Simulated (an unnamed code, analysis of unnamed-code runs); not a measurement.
# Na-H pair in ZnO: local vibrational mode, PBE, part 2 of 2

How near does this set-up come to the measured local vibrational mode? Subject: Na-H pair in ZnO. Set-up: PBE, 72-site cell, measured lattice, 420 eV, k: the single point 1/4 1/4 1/4. The model is a cell of 72 host atoms with Na put on another atom's site and H put in between. The frequencies come from force constants among the defect atom and its neighbours, with the masses of the isotopes named. The measured lattice removes the functional's error in the volume.

unnamed code; PBE, 72-site cell, measured lattice, 420 eV, k: the single point 1/4 1/4 1/4.

So far: Set-up; Relaxation, charge 0.

## 2. Relaxation, charge 0 (continued)

Level of this step: plane-wave PAW DFT, PBE; relaxation of all atoms of a defect supercell (unnamed code).

The steps of the relaxation:

```tsv
step	energy less that of the first step (eV)	largest force component (eV/Å)
1	0.0000	2.3819
2	-1.0585	1.5106
3	-1.6479	0.1406
4	-1.6635	0.0336
5	-1.6648	0.0128
6	-1.6650	0.0042
```

The atoms that moved most (Å, from the sites as typed, ahead of the random displacement):

```tsv
atom	dx	dy	dz	length
O39	-0.003	-0.001	0.336	0.336
H73	-0.006	-0.011	0.327	0.327
Zn29	-0.004	-0.206	-0.005	0.206
Zn37	-0.177	0.103	-0.001	0.205
Zn61	0.169	0.101	-0.001	0.197
Zn34	0.006	-0.001	0.150	0.150
O28	0.002	-0.143	-0.011	0.143
O60	0.124	0.067	-0.011	0.142
```

The atoms nearest to the centre after the run:

```tsv
atom	distance (Å)
O39	0.828
Na38	1.392
H73	1.808
Zn61	2.352
Zn37	2.357
Zn29	2.359
O36	2.922
O60	2.928
O28	2.930
```

Neighbours of the added atoms: H73: O39 0.98, Zn34 2.06, Zn29 2.19 Å.

Read from the output:

```
free energy : -138109.3776 eV
```

The relaxation ends 23 meV an atom lower than the displaced start, with a largest force component of 0.0042 eV/Å.

## 3. Local vibrational modes

A local mode lives on the defect and the atoms next to it, so only the sites listed in the input are displaced, which costs far fewer SCF runs than the whole cell would.

This step: plane-wave PAW DFT, PBE; finite-displacement force constants among the atoms nearest to a defect, the others at rest.

modes/input.yaml reads:

```yaml
crystal:
  lattice:
    - [9.74792405, 0.0, 0.0]
    - [-4.87396202, 8.44194986, 0.0]
    - [0.0, 0.0, 10.411418]
  atoms:
    - { symbol: Zn, position: [0.111251179, 0.222639012, 0.248032255] }
    - { symbol: Zn, position: [0.222474889, 0.110815476, -0.000837515] }
[... 25 atom lines left out ...]
    - { symbol: O, position: [0.436227248, 0.20517934, 0.43892552] }
    - { symbol: Zn, position: [0.431854322, 0.1976473, 0.749041883] }
[... 1 atom line left out ...]
    - { symbol: O, position: [0.558003501, 0.110061759, 0.687828097] }
[... 4 atom lines left out ...]
    - { symbol: O, position: [0.436626152, 0.56335368, 0.438856419] }
    - { symbol: Zn, position: [0.43239238, 0.567655733, 0.749378946] }
    - { symbol: Na, position: [0.555683295, 0.443947366, 0.509058056] }
    - { symbol: O, position: [0.555168889, 0.444165036, 0.722266508] }
[... 20 atom lines left out ...]
    - { symbol: O, position: [0.794494005, 0.563366356, 0.438970091] }
    - { symbol: Zn, position: [0.801142534, 0.567396773, 0.74942548] }
[... 1 atom line left out ...]
    - { symbol: O, position: [0.889580396, 0.441885764, 0.687947385] }
[... 7 atom lines left out ...]
    - { symbol: O, position: [0.889509305, 0.781179782, 0.688060431] }
[... 1 atom line left out ...]
    - { symbol: H, position: [0.55428604, 0.442957813, 0.816441148] }
basis:
  ecutwfc: 420
  xc_grid: 2
hamiltonian:
  xc: pbe
kpoints:
  mp_grid: { grid: [1, 1, 1], shift: [0.25, 0.25, 0.25] }
scf:
  occupations: { method: fermi_dirac, width: 0.01 }
  max_iter: 120
output: {}
checkpoint:
  read: "../relax.run"
phonons:
  supercell: [1, 1, 1]
  displaced_sites: [28, 33, 36, 38, 72]
```

Run with:

```sh
dft run input.yaml --threads 2 --pin off --max-ram 4710MiB --backend cpu --events-out ev --progress --plain --runs-dir out
```

Numbers of over 12 decimals in the logs are rounded to 6 here.

What it wrote:

```text
[...]
Crystal: 73 atoms, lattice volume = 856.771 Å³
Basis set: ecut = 420 eV, 16751 PW (Γ), exchange–correlation on 144×144×144 points (8 copies of the dense FFT grid, shifted against one another)
Bands: 396, of which v1, the nominal top of the filled ones, is band 323 counted from 1 (322 counted from 0)
Symmetry: 1 space group operations
k-points: 1
[...]
Stability of the state it starts from, as read at its close in the unpolarized treatment: not read negative (Ritz values of 1 − χ₀K, real part plus size of imaginary part, from 1.1 to 1.4, by its mixing steps under no symmetry)
[...]
iter 1 solved again at ethr=1.17e-11 eV; its pass at ethr=3.10e-3 eV (dr2=7.56e-8 eV) is discarded
[...]
SCF iter   6: F=-138109.377648 eV  HF=-138109.377648 eV  |F-HF|=2.91e-11  |Δ(HF+E_count)|=  2.91e-11  Δρ=4.30e-8  dr2=1.69e-11  ethr=1.00e-12  ⟨swp⟩=3.0  Hψ=1402  notcnv=0
[...]
symmetry images taken by strict's conditions (phonons.symmetry_images: auto; settled by no image being taken that strict refuses)
  force constants formed among 5 of 73 sites (Zn 28, Zn 33, Zn 36, O 38, H 72); the other 68 at rest. The modes move the named sites alone.
  the frequencies, the zero-point energy and the sums are of the block with the acoustic sum rule laid on its rows. Row sums over every site: 2.3e-3 eV/Å² at the most
  transpose residual: 3.2e-4 eV/Å²
  largest component of a force at the reference: 4.2e-3 eV/Å on a named site, 3.3e-3 eV/Å on a site at rest
  frequencies among the named sites at Γ of the cell (cm⁻¹): 112.09 163.20 177.20 183.97 192.07 212.20 246.11 251.40 253.19 355.21 361.79 365.14 740.55 750.49 3483.75
  unstable modes among the named sites: 0
  frequencies as built, with no sum rule (cm⁻¹): 112.08 163.20 177.20 183.96 192.07 212.21 246.11 251.40 253.19 355.22 361.80 365.18 740.53 750.47 3483.74
  zero-point energy: 0.486536 eV/cell   skipped modes (ω ≤ 0): 0
  not written: the harmonic force-constant file, the file of eigenvectors (these modes' are written with the force constants), the density of states and the dispersion, which are of every site
[key lines of the parts left out:]
SCF converged after 6 iterations
Free energy (F): -138109.377648 eV
Fermi energy:    8.248191 eV
```

It took 36 min on 2 threads of Arm Neoverse V1, shared host; peak memory 2.2 GiB.

The column dr2 measures how far the density is from self-consistency, as an energy; F and HF (Harris–Foulkes) agree once it is small.

Read from the output:

```yaml
free_energy: -138109.3776 eV
```

The modes with the largest weight on the probed atoms (the light atom of a pair), for the masses of each isotope. Modes of the displaced atoms (local only where they lie over the host's phonons):

```tsv
isotopes	mode (cm⁻¹)	share of the defect atoms
H	3484	0.944
H	750.6	0.968
H	740.6	0.97
D	2534	0.891
D	540.4	0.922
D	532.2	0.931
```

## 4. Outcome

| Quantity | Value |
| --- | --- |
| distance from the defect atom to its nearest neighbour | 0.981 Å |
| O-H stretch, 1H | 3484 cm⁻¹ |
| time of the whole chain | 41 min on 2 threads |

What this shows: O-H stretch, 1H: computed 3484 cm⁻¹, measured 3304 cm⁻¹; 180 cm⁻¹ (5 %) above the measurement. The computed value is harmonic, while the measured line is the anharmonic fundamental, which for X–H stretches usually lies a few per cent lower. Only the named neighbours move, so modes near the host's band are approximate.

[Logs are printed without paths, hosts, clocks, repeated set-up lines and the standing remarks that a program may print on its own settings, such as how far it seeks lower states.]

[Hosts, paths, dates, database ids (printed as entryN), source tags and the programs' standing remarks are cut or masked in the printed files.]

[For some hosts the program warned that the k-mesh of the response run may be too coarse for force constants and the static dielectric constant; such warnings are not shown here.]
